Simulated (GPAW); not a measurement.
# How the form of the self-energy moves the gap of AlP (F-43m)

Wanted: the gap of AlP (F-43m) under several approximations, with cost.

Calculated with GPAW 26.7.0; PBE and many-body steps on it, plane waves.

## 1. The structure

Symmetry: F-43m, No. 216, cubic system. Conventional cell: a = 5.473 Å, b = 5.473 Å, c = 5.473 Å, α = 90.00°, β = 90.00°, γ = 90.00°. Al has 4 P at 2.37 Å nearest. Nearest to P lie 4 Al at 2.37 Å. Farther neighbours are not listed.

Coordinates:

```cif
data_structure
_symmetry_space_group_name_H-M 'F-43m'
_symmetry_Int_Tables_number 216
_cell_length_a 5.4730
_cell_length_b 5.4730
_cell_length_c 5.4730
_cell_angle_alpha 90.000
_cell_angle_beta 90.000
_cell_angle_gamma 90.000
_cell_volume 163.93
loop_
_atom_site_label
_atom_site_type_symbol
_atom_site_symmetry_multiplicity
_atom_site_Wyckoff_symbol
_atom_site_fract_x
_atom_site_fract_y
_atom_site_fract_z
_atom_site_occupancy
Al1 Al 4 a 0.00000 0.00000 0.00000 1
P1 P 4 c 0.25000 0.25000 0.25000 1
```

The cell and positions are those that the Materials Project relaxed with its own functionals (PBE, PBE+U or r2SCAN), kept fixed.

## 2. Empty states on the mesh, 6×6×6 mesh, 225 bands

This step: GPAW 26.7.0; DFT, PBE, plane waves, PAW.

The sums over transitions need many empty states on a uniform mesh; this step solves for them.

run.py reads:

```python
import json
import numpy as np
from gpaw.mpi import world
from gpaw import GPAW

calc = GPAW('gs.gpw').fixed_density(kpts={'size': (6, 6, 6), 'gamma': True},
    parallel={'domain': 1, 'band': 1},
    txt='nscf.txt')
calc.diagonalize_full_hamiltonian(nbands=225)
calc.write('full.gpw', mode='all')
res = {}
kpts = calc.get_ibz_k_points()
res['kpts'] = kpts
res['eigenvalues'] = [calc.get_eigenvalues(kpt=k) for k in range(len(kpts))]
res['n_electrons'] = calc.get_number_of_electrons()

if world.rank == 0:
    with open('result.json', 'w') as f:
        json.dump(res, f, default=lambda x: x.tolist())
```

On the command line:

```console
$ mpirun -n 8 gpaw python run.py
```

Numbers of over 12 decimals in the logs are rounded to 6 here.

What it wrote:

```text
Diagonalizing LCAO Hamiltonian
Converting LCAO to pw mode
convergence criteria:
- Maximum integral of absolute [eigenst]ate change: 4e-08 eV^2 / valence electron
maximum number of iterations: 100

SCF iterations
|iter     |     time |      energy | eigst |  dens |
|iter:   1|  |             | +1.10 |       |
|iter:   2|  |             | -0.06 |       |
|iter:   3|  |             | -1.63 |       |
|iter:   4|  |             | -3.10 |       |
|iter:   5|  |             | -4.35 |       |
|iter:   6|  |             | -5.53 |       |
|iter:   7|  |             | -6.69 |       |
|iter:   8|  |             | -7.74c|       |
SCF steps: 8
  __  _  _
 | _ |_)|_||  |
 |__||  | ||/\| - 26.7.0

Input parameters:
  mode=PW(ecut=450.000000),
  convergence={'density': 1e-06, 'bands': -3},
  gpts=array([20, 20, 20]),
  kpts=MonkhorstPack(size=(6, 6, 6), gamma=True),
  maxiter=100,
  nbands=11,
  occupations=Occupations(name='fermi-dirac', width=0.001, fixmagmom=False),
  parallel={'domain': 1, 'band': 1},
  xc=XC(name='PBE')
Matrix size: 897x897
# Writing to full.gpw (mode='all')
  [... matrices ...]

timing:  # [seconds]
  Total: 0.802  # ━━━━━━━━━━━━━━━━━━━━━━━━━━━━━━━━━━━━━━━━━━━━━━━━━━━━━━━━━━━
```

The job ended after 3.5 s (8 MPI ranks of AMD EPYC 9R45, shared host; peak memory 1.1 GiB).

This step gave:

* gap: 1.591 eV
* k of the valence top: 0, 0, 0
* k of the conduction bottom: 0.5, 0.5, 0
* least direct gap: 3.240 eV
* k points computed: 16
* lowest point of the top converged band, above the valence top: 164.4780 eV

On this mesh the gap is 1.591 eV.

## 3. G0W0, Godby-Needs plasmon pole

Now the one-shot GW correction: screening in the RPA, then the self-energy of the levels asked for.

This step: G0W0 with a vertex from the rALDA kernel on PBE, plane waves, PAW.

run.py reads:

```python
import json
import numpy as np
from gpaw.mpi import world
from gpaw.response.g0w0 import G0W0

gw = G0W0('full.gpw',
    filename='gw',
    kpts=[0, 12],
    bands=(2, 6),
    ecut=175,
    nbands=215,
    integrate_gamma='WS',
    ppa=True,
    xc='rALDA',
    fxc_mode=None,
    fxc_modes=['GWP', 'GWS', 'GWG'],
    do_GW_too=True)
gw.calculate()
res = {mode: {k: v for k, v in r.items() if k != 'sigma_eskwn'}
       for mode, r in gw.all_results.items()}

if world.rank == 0:
    with open('result.json', 'w') as f:
        json.dump(res, f, default=lambda x: x.tolist())
```

On the command line:

```console
$ mpirun -n 8 gpaw python run.py
```

What it wrote:

```text
Using integrator: PointIntegrator
FrequencyGridDescriptor(from 0.000+0.000j to 0.000+27.211j eV, 2 points)
Nonperiodic BCs:  [False False False]
Using integrator: PointIntegrator
FrequencyGridDescriptor(from 0.000+0.000j to 0.000+27.211j eV, 2 points)
Nonperiodic BCs:  [False False False]
  ___  _ _ _
 |   || | | |
 | | || | | |
 |__ ||_____|
 |___|

BZ k-points: Symmetries present (total): 24

  [... matrices ...]
216 k-points: 6 x 6 x 6 Monkhorst-Pack grid + [1/12,1/12,1/12]
16 k-points in the irreducible part of the Brillouin zone
       k-points in crystal coordinates                weights
   0:     0.00000000    0.00000000    0.00000000          1/216
   1:     0.16666667    0.16666667    0.00000000          6/216
   2:     0.16666667    0.16666667    0.16666667          8/216
   3:     0.33333333    0.16666667    0.16666667         12/216
   4:     0.33333333    0.33333333   -0.33333333         12/216
   5:     0.33333333    0.33333333    0.00000000          6/216
   6:     0.33333333    0.33333333    0.16666667         24/216
   7:     0.33333333    0.33333333    0.33333333          8/216
   8:     0.50000000    0.33333333   -0.33333333         24/216
   9:     0.50000000    0.33333333   -0.16666667         12/216
          ...
  15:     0.50000000    0.50000000    0.50000000          4/216

Distributing spins, k-points and bands (1 x 2 x 4) over 8 processes
Number of blocks: 1

Quasi particle states:
k-points (IBZ indices): [0, 12]
Band range: (2, 6)
  [... matrices ...]
Computational parameters:
Plane wave cut-off: 175 eV
Number of bands: 215
Coulomb cutoff: None
Broadening: 0.1 eV

fxc modes: GW, GWG, GWP, GWS
Kernel: rALDA
Using Godby-Needs plasmon-pole approximation:
  Fitting energy: i*E0, E0 = 1.000 Hartree
Summing all q:

Calculating screened Coulomb potential
No Coulomb truncation
FrequencyGridDescriptor(from 0.000+0.000j to 0.000+27.211j eV, 2 points)
Removing empty qpoint cache files...

Calculating chi0 body with:
    Ground state adapter containing:
    Number of spins: 1
    Number of kpoints: 216
    Number of irreducible kpoints: 16
    Number of completely occupied states: 4
    Number of partially occupied states: 4
    Occupied states memory: 0.48828125 M / cpu

    Linear response parametrization:
    q_c: [1.3877787807814457e-17, 1.3877787807814457e-17, 1.3877787807814457e-17]
    Number of frequency points: 2
    Planewave cutoff: 175.0
    Number of bands: 215
    Number of planewaves: 181
    Broadening (eta): 1e-06
    comm.size: 8
    kncomm.size: 8
    blockcomm.size: 1

    Memory estimate of potentially large arrays:
        chi0_wGG: 0.999786 M / cpu
Integrating chi0 body.

Symmetries of q_c:
    Direct symmetries (Uq -> q): 24
    Indirect symmetries (TUq -> q): 24
In total 48 allowed symmetries.

  [... matrices ...]
16 groups of equivalent kpoints. 92.592593% reduction.

Integral kind: response function
Integrating chi0 head and wings.

Symmetries of q_c:
    Direct symmetries (Uq -> q): 24
    Indirect symmetries (TUq -> q): 24
In total 48 allowed symmetries.

  [... matrices ...]
16 groups of equivalent kpoints. 92.592593% reduction.

Integral kind: response function wings
Calculating rALDA kernel at 175.0 eV cutoff
q point 0 complete
q point 1 complete
q point 2 complete
q point 3 complete
q point 4 complete
q point 5 complete
q point 6 complete
q point 7 complete
q point 8 complete
q point 9 complete
q point 10 complete
[... the further q-points ...]

Results:
f:      Occupation numbers
eps:     KS-eigenvalues [eV]
vxc:     KS vxc [eV]
exx:     Exact exchange [eV]
sigma:   Self-energies [eV]
dsigma:  Self-energy derivatives
Z:       Renormalization factors
qp:      QP-energies [eV]

k-point 0 (0): (0.000, 0.000, 0.000)                GWP
band       f     eps     vxc     exx   sigma  dsigma       Z      qp
                                                                  GWP
   2   1.000   4.190 -13.813 -15.774   0.947  -0.315   0.761   3.420
   3   1.000   4.190 -13.813 -15.774   0.947  -0.315   0.761   3.420
   4   0.000   7.431 -13.123  -8.684  -4.372  -0.288   0.776   7.483
   5   0.000   8.739 -11.123  -6.407  -4.534  -0.296   0.772   8.879
                                                                  GWS
   2   1.000   4.190 -13.813 -15.774   1.617  -0.266   0.790   3.919
   3   1.000   4.190 -13.813 -15.774   1.617  -0.266   0.790   3.919
[...]
GWG
[...]
GW
[...]
k-point 1 (12): (0.500, 0.500, 0.000)                GWP
band       f     eps     vxc     exx   sigma  dsigma       Z      qp
                                                                  GWP
[...]
GWS
[...]
GWG
[...]
GW
[...]
3   1.000   2.100 -12.691 -15.570   1.771  -0.313   0.762   1.257
   4   0.000   5.782  -9.062  -5.358  -3.670  -0.250   0.800   5.809
   5   0.000   6.661 -10.172  -6.173  -3.782  -0.256   0.796   6.833
```

Run time: 4.4 min. Hardware: 8 MPI ranks; peak memory 5.1 GiB.

This step gave:

```yaml
gap_with_the_vertex_in_the_polarisability: 2.253 eV
gap_with_the_vertex_in_the_self_energy: 2.446 eV
gap_with_the_vertex_in_both: 2.366 eV
g0w0_gap_on_the_points_computed: 2.338 eV
least_direct_g0w0_gap_on_the_computed_points: 4.179 eV
z_at_the_valence_top: 0.7724
z_at_the_conduction_bottom: 0.8002
starting_gap_on_the_mesh: 1.591 eV
k_of_the_valence_top: 0, 0, 0
k_of_the_conduction_bottom: 0.5, 0.5, 0
```

The gap on the mesh goes from 1.59 eV to 2.34 eV, a correction of +0.75 eV.

## 4. G0W0 with rALDA vertex

Edit run.py of step 3 so:

```diff
@@ -9,4 +9,4 @@
     bands=(2, 6),
-    ecut=175,
-    nbands=215,
+    ecut=105,
+    nbands=100,
     integrate_gamma='WS',
@@ -14,5 +14,3 @@
     xc='rALDA',
-    fxc_mode=None,
-    fxc_modes=['GWP', 'GWS', 'GWG'],
-    do_GW_too=True)
+    fxc_mode='GWG')
 gw.calculate()
```

On the command line:

```console
$ mpirun -n 8 gpaw python run.py
```

What it wrote:

```text
Using integrator: PointIntegrator
FrequencyGridDescriptor(from 0.000+0.000j to 0.000+27.211j eV, 2 points)
Nonperiodic BCs:  [False False False]
Using integrator: PointIntegrator
FrequencyGridDescriptor(from 0.000+0.000j to 0.000+27.211j eV, 2 points)
Nonperiodic BCs:  [False False False]
  ___  _ _ _
 |   || | | |
 | | || | | |
 |__ ||_____|
 |___|

BZ k-points: Symmetries present (total): 24

  [... matrices ...]
216 k-points: 6 x 6 x 6 Monkhorst-Pack grid + [1/12,1/12,1/12]
16 k-points in the irreducible part of the Brillouin zone
       k-points in crystal coordinates                weights
   0:     0.00000000    0.00000000    0.00000000          1/216
   1:     0.16666667    0.16666667    0.00000000          6/216
   2:     0.16666667    0.16666667    0.16666667          8/216
[...]
9:     0.50000000    0.33333333   -0.16666667         12/216
          ...
  15:     0.50000000    0.50000000    0.50000000          4/216

Distributing spins, k-points and bands (1 x 2 x 4) over 8 processes
Number of blocks: 1

Quasi particle states:
k-points (IBZ indices): [0, 12]
Band range: (2, 6)
  [... matrices ...]
Computational parameters:
Plane wave cut-off: 105 eV
Number of bands: 100
Coulomb cutoff: None
Broadening: 0.1 eV

fxc modes: GWG
Kernel: rALDA
Using Godby-Needs plasmon-pole approximation:
  Fitting energy: i*E0, E0 = 1.000 Hartree
Summing all q:

Calculating screened Coulomb potential
No Coulomb truncation
FrequencyGridDescriptor(from 0.000+0.000j to 0.000+27.211j eV, 2 points)
Removing empty qpoint cache files...

Calculating chi0 body with:
    Ground state adapter containing:
    Number of spins: 1
    Number of kpoints: 216
    Number of irreducible kpoints: 16
    Number of completely occupied states: 4
[...]
Linear response parametrization:
    q_c: [1.3877787807814457e-17, 1.3877787807814457e-17, 1.3877787807814457e-17]
    Number of frequency points: 2
    Planewave cutoff: 105.0
    Number of bands: 100
    Number of planewaves: 113
    Broadening (eta): 1e-06
    comm.size: 8
    kncomm.size: 8
    blockcomm.size: 1

    Memory estimate of potentially large arrays:
        chi0_wGG: 0.389679 M / cpu
Integrating chi0 body.

Symmetries of q_c:
    Direct symmetries (Uq -> q): 24
    Indirect symmetries (TUq -> q): 24
In total 48 allowed symmetries.

  [... matrices ...]
16 groups of equivalent kpoints. 92.592593% reduction.

Integral kind: response function
Integrating chi0 head and wings.

Symmetries of q_c:
    Direct symmetries (Uq -> q): 24
    Indirect symmetries (TUq -> q): 24
In total 48 allowed symmetries.

  [... matrices ...]
16 groups of equivalent kpoints. 92.592593% reduction.

Integral kind: response function wings
Calculating rALDA kernel at 105.0 eV cutoff
q point 0 complete
q point 1 complete
q point 2 complete
[...]
q point 9 complete
q point 10 complete
[... the further q-points ...]

Results:
f:      Occupation numbers
eps:     KS-eigenvalues [eV]
vxc:     KS vxc [eV]
exx:     Exact exchange [eV]
sigma:   Self-energies [eV]
dsigma:  Self-energy derivatives
Z:       Renormalization factors
qp:      QP-energies [eV]

k-point 0 (0): (0.000, 0.000, 0.000)                GWG
band       f     eps     vxc     exx   sigma  dsigma       Z      qp
                                                                  GWG
   2   1.000   4.190 -13.813 -15.774   1.643  -0.280   0.781   3.942
   3   1.000   4.190 -13.813 -15.774   1.643  -0.280   0.781   3.942
   4   0.000   7.431 -13.123  -8.684  -3.576  -0.254   0.798   8.118
[...]
k-point 1 (12): (0.500, 0.500, 0.000)                GWG
band       f     eps     vxc     exx   sigma  dsigma       Z      qp
                                                                  GWG
[...]
4   0.000   5.782  -9.062  -5.358  -3.087  -0.231   0.812   6.282
   5   0.000   6.661 -10.172  -6.173  -3.221  -0.240   0.806   7.288
```

It took 32 s on 8 MPI ranks; peak memory 3.5 GiB; 4.3 min of CPU time.

Numbers from this step:

```
quasiparticle gap on the points computed              : 2.340 eV
least direct quasiparticle gap on the computed points : 4.176 eV
Z at the valence top                                  : 0.7811
Z at the conduction bottom                            : 0.8121
starting gap on the mesh                              : 1.591 eV
k of the valence top                                  : 0, 0, 0
k of the conduction bottom                            : 0.5, 0.5, 0
```

Against G0W0 in GPAW (6×6×6 mesh, 215 bands, screening to 175 eV, Godby-Needs plasmon pole), the gap moves by +0.002 eV.

## 5. The runs together

Times are wall times on 8 MPI ranks of AMD EPYC 9R45, shared host, good to a factor of about two.

```tsv
run	mesh	bands	screening cutoff (eV)	DFT gap (eV)	gap on the mesh (eV)	direct (eV)	time
G0W0, Godby-Needs plasmon pole	6×6×6	215	175	1.591	2.338	4.179	4.4 min
G0W0 with rALDA vertex	6×6×6	100	105	1.591	2.340	4.176	32 s
```

## 6. Summary of results

```json
{
 "G0W0, Godby-Needs plasmon pole": "2.338 eV",
 "G0W0 with rALDA vertex": "2.340 eV",
 "known limits": "not at the basis limit"
}
```

In words: G0W0 with rALDA vertex: +0.002 eV against G0W0, Godby-Needs plasmon pole, at other bands or cutoff, so not like for like. With the rALDA kernel as a vertex the gap is 2.25 eV (in the polarisability), 2.45 eV (in the self-energy) and 2.37 eV (in both), against 2.34 eV without. Bands and cutoff are finite, so the gap is not at the basis limit. The miss can reach some tenths of an eV and take either sign; the mesh is an error of its own. These stock PAW sets were not made for GW. In the G0W0 runs levels were corrected at 2 k points alone, so a gap called «on the mesh» is the least over those, and an edge elsewhere would be missed.

[Paths, hosts, dates, memory and timing lines, banners, echoed tables and standing remarks are left out of the program output.]

[Logs are printed without paths, hosts, clocks, repeated set-up lines and the standing remarks that a program may print on its own settings, such as how far it seeks lower states.]

[Runs of the session that timed out or met a known fault of the program may be left out.]

[Hosts, paths, dates, database ids (printed as entryN), source tags and the programs' standing remarks are cut or masked in the printed files.]
